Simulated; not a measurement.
# Charge state +1 of Mg_Ga in GaN (F-43m)

One charge state (+1) of a substitutional impurity in GaN (F-43m), run in a cell of 54 host atoms with 1 Ga taken out and 1 Mg put in.

Method: plane-wave PAW DFT, r2SCAN and HSE06; relaxation and single points of a defect supercell at fixed charge in a uniform background.

Report form: the programs' logs are mostly left out.

### Step 1. The structure

The cell holds 54 atoms: 26 Ga, 27 N and 1 Mg. Cell: a = 9.542 Å, b = 9.542 Å, c = 9.542 Å, α = 60.0°, β = 60.0°, γ = 60.0°. It derives from GaN (space group F-43m). Nearest the centre at fractional (0.333, 0.667, 0.667): Mg35 at 0.00 Å, N36 at 1.95 Å, N34 at 1.95 Å, N30 at 1.95 Å, N18 at 1.95 Å, Ga5 at 3.18 Å, Ga13 at 3.18 Å, Ga17 at 3.18 Å. The cell carries charge +1.

Structure file:

```xyz
54
Lattice="0.0000 6.7473 6.7473 6.7473 0.0000 6.7473 6.7473 6.7473 0.0000" Properties=species:S:1:pos:R:3 pbc="T T T"
Ga    0.0000    0.0000    0.0000
N     1.1245    1.1245    1.1245
Ga    2.2491    2.2491    0.0000
N     3.3736    3.3736    1.1245
Ga    4.4982    4.4982    0.0000
N     5.6227    5.6227    1.1245
Ga    2.2491    0.0000    2.2491
N     3.3736    1.1245    3.3736
Ga    4.4981    2.2491    2.2491
N     5.6228    3.3736    3.3736
Ga    6.7473    4.4982    2.2491
N     7.8719    5.6227    3.3736
Ga    4.4982    0.0000    4.4982
N     5.6227    1.1245    5.6227
Ga    6.7473    2.2491    4.4982
N     7.8719    3.3736    5.6227
Ga    8.9964    4.4982    4.4982
N    10.1209    5.6227    5.6227
Ga    0.0000    2.2491    2.2491
N     1.1245    3.3736    3.3736
Ga    2.2491    4.4981    2.2491
N     3.3736    5.6228    3.3736
Ga    4.4982    6.7473    2.2491
N     5.6227    7.8719    3.3736
Ga    2.2491    2.2491    4.4981
N     3.3736    3.3736    5.6228
Ga    4.4981    4.4981    4.4981
N     5.6228    5.6228    5.6228
Ga    6.7473    6.7473    4.4981
N     7.8719    7.8719    5.6228
Ga    4.4982    2.2491    6.7473
N     5.6227    3.3736    7.8719
Ga    6.7473    4.4981    6.7473
N     7.8719    5.6228    7.8719
Mg    8.9964    6.7473    6.7473
N    10.1209    7.8719    7.8719
Ga    0.0000    4.4982    4.4982
N     1.1245    5.6227    5.6227
Ga    2.2491    6.7473    4.4982
N     3.3736    7.8719    5.6227
Ga    4.4982    8.9964    4.4982
N     5.6227   10.1209    5.6227
Ga    2.2491    4.4982    6.7473
N     3.3736    5.6227    7.8719
Ga    4.4981    6.7473    6.7473
N     5.6228    7.8719    7.8719
Ga    6.7473    8.9964    6.7473
N     7.8719   10.1209    7.8719
Ga    4.4982    4.4982    8.9964
N     5.6227    5.6227   10.1209
Ga    6.7473    6.7473    8.9964
N     7.8719    7.8719   10.1209
Ga    8.9964    8.9964    8.9964
N    10.1209   10.1209   10.1209
```

Screening for the image-charge correction: ε∞ = 6.00, ε0 = 10.56, computed on the host (DFPT, PBEsol).

The cell's shortest repeat is 9.5 Å.

The total moment is held at 2 μB.

### Step 2. Relaxation, r2SCAN

Each atom starts 0.05 Å or so off its site in a random direction: a symmetric start keeps its symmetry, and would miss off-centre moves and Jahn–Teller distortions. Forces are taken on a 2×2×2 shifted mesh. The cell holds 1 electron fewer than the neutral one, with a uniform background that keeps it neutral on the whole. The moment is locked at 2 μB to get this spin state; other moments, where tried, are runs of their own.

The input, qp1_M2.relax/input.yaml:

```yaml
crystal:
  lattice:
    - [0.0, 2.24909695, 2.24909695]
    - [2.24909695, 0.0, 2.24909695]
    - [2.24909695, 2.24909695, 0.0]
  atoms:
    - { symbol: Ga, position: [0.0, 0.0, 0.0] }
    - { symbol: "N", position: [0.25, 0.25, 0.25] }
  supercell: [3, 3, 3]
  defects: [{ substitution: { at: 34, symbol: Mg } }]
total_charge: 1
basis:
  ecutwfc: 500
  xc_grid: 2
hamiltonian:
  xc: r2scan
  pseudopotentials: { kind: paw, paw: { folder: soft_1 } }
kpoints:
  mp_grid: { grid: [2, 2, 2], shift: [0.5, 0.5, 0.5] }
magnetization:
  spin_polarized: true
  initial_magnetization: 2
  spin_locking: { lock_magnetization: hard }
scf:
  occupations: { method: fixed }
  max_iter: 80
output:
  forces: true
  charged_corrections:
    epsilon: 6.0
    static_epsilon: 10.56
    defect_position: [0.333333, 0.666667, 0.666667]
relax:
  f_tol: 0.02
  max_steps: 60
  random_displacement: { amplitude: 0.05, seed: 9603 }
checkpoint:
  write: "../qp1_M2.relax.run"
  compress: false
  write_wavefunctions: true
  write_every: 100000
```

Run with:

```sh
> dft run input.yaml --threads 32 --pin off --max-ram 84787MiB --backend cuda --events-out ev --progress --plain --runs-dir out --max-vram 78GiB
```

It took 11 s on 1 × NVIDIA GB200 with 32 threads of Arm Neoverse V2, shared host; peak memory 3.6 GiB; 58 s of CPU time.

The steps of the relaxation:

```
step  energy less that of the first step (eV)  largest force component (eV/Å)
   1                                   0.0000                          2.1050
   2                                  -1.1078                          1.0991
   3                                  -1.5256                          0.0560
   4                                  -1.5261                          0.0248
   5                                  -1.5266                          0.0099
```

The atoms that moved most (Å, from the sites as typed, ahead of the random displacement, the mean shift of all atoms taken out):

```
atom      dx      dy      dz  length
 N36   0.059   0.059   0.059   0.103
 N18   0.054  -0.054  -0.054   0.093
 N30  -0.054   0.054  -0.054   0.093
 N34  -0.053  -0.054   0.054   0.093
Ga23   0.003  -0.005   0.003   0.006
Ga31   0.002   0.003  -0.005   0.006
Ga53  -0.005   0.002   0.002   0.006
```

The largest force component ends at 0.0099 eV/Å, within the tolerance of 0.02 eV/Å. The energy fell by 1.53 eV, counted from the randomly displaced start.

Neighbours of Mg35 at the end:

```
atom  distance (Å)
 N30         2.041
 N34         2.041
 N18         2.041
 N36         2.050
Ga29         3.179
Ga33         3.179
Ga17         3.179
Ga47         3.181
Ga25         3.181
Ga51         3.181
Ga13         3.181
Ga21         3.181
 Ga5         3.182
Ga53         3.184
Ga31         3.184
Ga23         3.184
```

### Step 3. Single point on the relaxed structure

This run also reports how far each state near the gap is spread, and the spin density at the nuclei.

The input, qp1_M2.semi/input.yaml:

```yaml
crystal:
  checkpoint: "../qp1_M2.relax.run"
  host: checkpoint
total_charge: 1
basis:
  ecutwfc: 500
  xc_grid: 2
hamiltonian:
  xc: r2scan
  pseudopotentials: { kind: paw, paw: { folder: soft_1 } }
kpoints:
  mp_grid: { grid: [2, 2, 2], shift: [0.5, 0.5, 0.5] }
magnetization:
  spin_polarized: true
  initial_magnetization: 2
  spin_locking: { lock_magnetization: hard }
scf:
  occupations: { method: fermi_dirac, width: 0.01 }
  max_iter: 80
output:
  forces: true
  charged_corrections:
    epsilon: 6.0
    static_epsilon: 10.56
    defect_position: [0.333333, 0.666667, 0.666667]
  eigenvalues: true
  eigenstates: { localisation: true }
  efg: {}
checkpoint:
  read: "../qp1_M2.relax.run"
  write: "../qp1_M2.semi.run"
  compress: false
  write_wavefunctions: false
  write_every: 100000
```

Run time: 5.5 s. Hardware: 1 × NVIDIA GB200 with 32 threads; peak memory 2.8 GiB; 78 s of CPU time.

States next to the filling edge at the first k-point, on the run's own zero (eigenstates.tsv). The participation number counts the atoms that a state is spread over, of 54; bands count from 0.

```
spin  band  energy (eV)  occupation  participation  largest share on  share
down   234        8.586        1.00           31.5               N18   0.05
down   235        8.699        1.00           28.0               N12   0.07
down   236        8.699        1.00           28.0               N28   0.07
down   237        8.827        1.00            7.1               N36   0.34
down   238        8.949        1.00           21.6               N34   0.13
down   239        8.949        1.00           21.6               N18   0.14
down   240        9.348        0.00           24.1               N30   0.10
down   241        9.349        0.00           24.1               N18   0.12
down   242       12.256        0.00           52.8                N2   0.02
down   243       13.985        0.00           52.5              Ga37   0.03
down   244       14.054        0.00           50.3              Ga27   0.03
  up   236        8.524        1.00           25.5               N18   0.08
  up   237        8.524        1.00           25.5               N30   0.11
  up   238        8.737        1.00           31.2               N34   0.08
  up   239        8.737        1.00           31.3               N18   0.07
  up   240        9.163        1.00           35.6               N34   0.04
  up   241        9.163        1.00           35.6               N18   0.04
  up   242       12.191        0.00           52.9                N2   0.02
  up   243       13.938        0.00           52.9              Ga37   0.02
  up   244       14.038        0.00           50.7              Ga49   0.03
  up   245       14.042        0.00           50.4              Ga27   0.03
  up   246       14.042        0.00           50.4              Ga11   0.03
```

Under r2SCAN at the first k-point of a 2×2×2 shifted mesh, the highest filled state is spin up, spread over 36 of 54 atoms, and the lowest empty one, 0.19 eV above it, is spin down, spread over 24 of 54 atoms.

The largest moments in the atoms' spheres: N36 0.18, N18 0.15, N34 0.15, N30 0.15, N54 0.10, N24 0.10 μB.

Isotropic hyperfine couplings from the contact spin densities (Fermi contact term with core polarisation, no dipolar part), the largest:

```
atom  isotope  distance from the centre (Å)  contact spin density (e/Å³)  A (MHz)
Ga23     69Ga                          3.19                       -0.679    -54.1
Ga53     69Ga                          3.18                       -0.679    -54.1
Ga31     69Ga                          3.18                       -0.679    -54.1
Ga17     69Ga                          3.19                       -0.604    -48.2
Ga33     69Ga                          3.18                       -0.604    -48.1
Ga29     69Ga                          3.18                       -0.603    -48.1
Ga13     69Ga                          3.19                       -0.592    -47.2
 Ga5     69Ga                          3.19                       -0.592    -47.2
Ga21     69Ga                          3.18                       -0.591    -47.1
Ga51     69Ga                          3.17                       -0.591    -47.1
```

### Step 4. Single point, HSE06

Exact exchange opens the gap and lessens the self-interaction that spreads bound carriers; this run is a single point, since a relaxation would cost many times more. This run also reports how far each state near the gap is spread, and the spin density at the nuclei.

qp1_M2.hybm/input.yaml, as its differences from qp1_M2.semi/input.yaml of step 3:

```diff
@@ -5,6 +5,6 @@
 basis:
-  ecutwfc: 500
+  ecutwfc: 420
   xc_grid: 2
 hamiltonian:
-  xc: r2scan
+  xc: hse06
   pseudopotentials: { kind: paw, paw: { folder: soft_1 } }
@@ -29,4 +29,3 @@
 checkpoint:
-  read: "../qp1_M2.relax.run"
-  write: "../qp1_M2.semi.run"
+  write: "../qp1_M2.hybm.run"
   compress: false
```

The job ended after 42 s (1 × NVIDIA GB200 with 32 threads; peak memory 4.2 GiB; 5 min of CPU time).

Under HSE06 at a 2×2×2 shifted mesh the largest force component on this structure is 0.27 eV/Å, so it isn't at rest in these settings.

Under HSE06 at the first k-point of a 2×2×2 shifted mesh, the highest filled state is spin up, spread over 33 of 54 atoms, and the lowest empty one, 0.42 eV above it, is spin down, spread over 15 of 54 atoms.

The largest moments in the atoms' spheres: N36 0.23, N18 0.21, N34 0.21, N30 0.21, N54 0.11, N24 0.11 μB.

Contact couplings A = (2/3) μ0 ge μB gN μN ρs / (2S h), for each element's most abundant magnetic isotope:

```
atom  isotope  distance from the centre (Å)  contact spin density (e/Å³)  A (MHz)
Ga53     69Ga                          3.18                       -0.776    -61.8
Ga23     69Ga                          3.19                       -0.776    -61.8
Ga31     69Ga                          3.18                       -0.775    -61.8
Ga13     69Ga                          3.19                       -0.727    -58.0
 Ga5     69Ga                          3.19                       -0.727    -58.0
```

From the caveats of place-levels on the HSE06 run of this state at a 2×2×2 shifted mesh, each cut to its opening words:

- charge +1 (2 μB): how wide its charge is, is not read beside other atoms or cores, and a band state would take no correction
- charge +1 (2 μB): a band-filling correction moves a carrier to the host's band edge, which changes its energy by -0.006 eV
- charge +1 (2 μB): its alignment with the host at atomic sites is doubtful: the mean over the far sites moves by -0.2639 eV from their farther parts to their nearer, more than [...]
- charge +1 (2 μB): the host's ions (past the first shell or, of a walk that freed a part, those that it held) aren't shown at rest: they stand up to 0.006 Å off their sites, 0.10 [...]
- charge +1 (2 μB): it set out from the moments of a save, which an earlier run chose
- charge +1 (2 μB): flagged: stability check not made

### Step 5. Results

| Property | Result |
| --- | --- |
| charge | +1 |
| total moment | 2.00 μB, locked in the input |
| energy gained in the first finished relaxation of this state as set up | 1.53 eV, from the randomly displaced start |
| largest displacement from the ideal sites (r2SCAN) | 0.10 Å |
| neighbours of Mg35 (r2SCAN) | N 2.04, N 2.04, N 2.04, N 2.05, Ga 3.18, Ga 3.18, Ga 3.18, Ga 3.18, Ga 3.18, Ga 3.18, Ga 3.18, Ga 3.18, Ga 3.18, Ga 3.18 Å |
| move of Mg35 off its site | 0.00 Å |
| highest filled state at the first k-point (r2SCAN, 2×2×2 shifted mesh) | spin up, spread over 36 of 54 atoms |
| lowest empty state at the first k-point (r2SCAN, 2×2×2 shifted mesh) | 0.19 eV above it, spin down, spread over 24 of 54 atoms |
| largest moment in an atom's sphere (r2SCAN, 2×2×2 shifted mesh) | 0.18 μB on N36, 2.0 Å from the centre |
| highest filled state at the first k-point (HSE06, 2×2×2 shifted mesh) | spin up, spread over 33 of 54 atoms |
| lowest empty state at the first k-point (HSE06, 2×2×2 shifted mesh) | 0.42 eV above it, spin down, spread over 15 of 54 atoms |
| largest moment in an atom's sphere (HSE06, 2×2×2 shifted mesh) | 0.23 μB on N36, 2.0 Å from the centre |

At charge +1 the cell relaxes by 1.53 eV from its start (a figure that depends in part on that start) in its first finished relaxation; after the last one (r2SCAN) atoms stand up to 0.10 Å from the ideal sites; at the first k-point (r2SCAN, 2×2×2 shifted mesh) the highest filled state is spread over 36 of 54 atoms and the lowest empty one lies 0.19 eV above it. place-levels (HSE06) holds charge +1 at 2 μB (lowest) and 0 μB (0.04 eV over the lowest), and puts (+1/0) at -0.13 eV (with band filling) above the valence top, with a gap of 3.00 eV. The energy fell by 1.527 eV from the randomly displaced start; against the sites as typed, N36 ends farthest off, by 0.10 Å, once the mean shift is taken out. Under r2SCAN the spin or a carrier reads as spread out; as far as it is, those hyperfine couplings shrink as the cell grows and aren't those of a centre alone. Under HSE06 at a 2×2×2 shifted mesh, the place-levels run that reads this state adds a band-filling term of -0.01 eV, which it does where it finds carriers beyond a band edge of the host. Under HSE06 the spin or a carrier reads as spread out; as far as it is, those hyperfine couplings shrink as the cell grows and aren't those of a centre alone. Limits (r2SCAN results): r2SCAN makes the gap too small and tends to spread out bound carriers.

[Logs are printed without paths, hosts, clocks, repeated set-up lines and the standing remarks that a program may print on its own settings, such as how far it seeks lower states.]

[Hosts, paths, dates, database ids (printed as entryN), source tags and the programs' standing remarks are cut or masked in the printed files.]

[A defect's name tells the site on which it was built; relaxed atoms can leave that site.]

[For some hosts the program warned that the k-mesh of the response run may be too coarse for force constants and the static dielectric constant; such warnings are not shown here.]
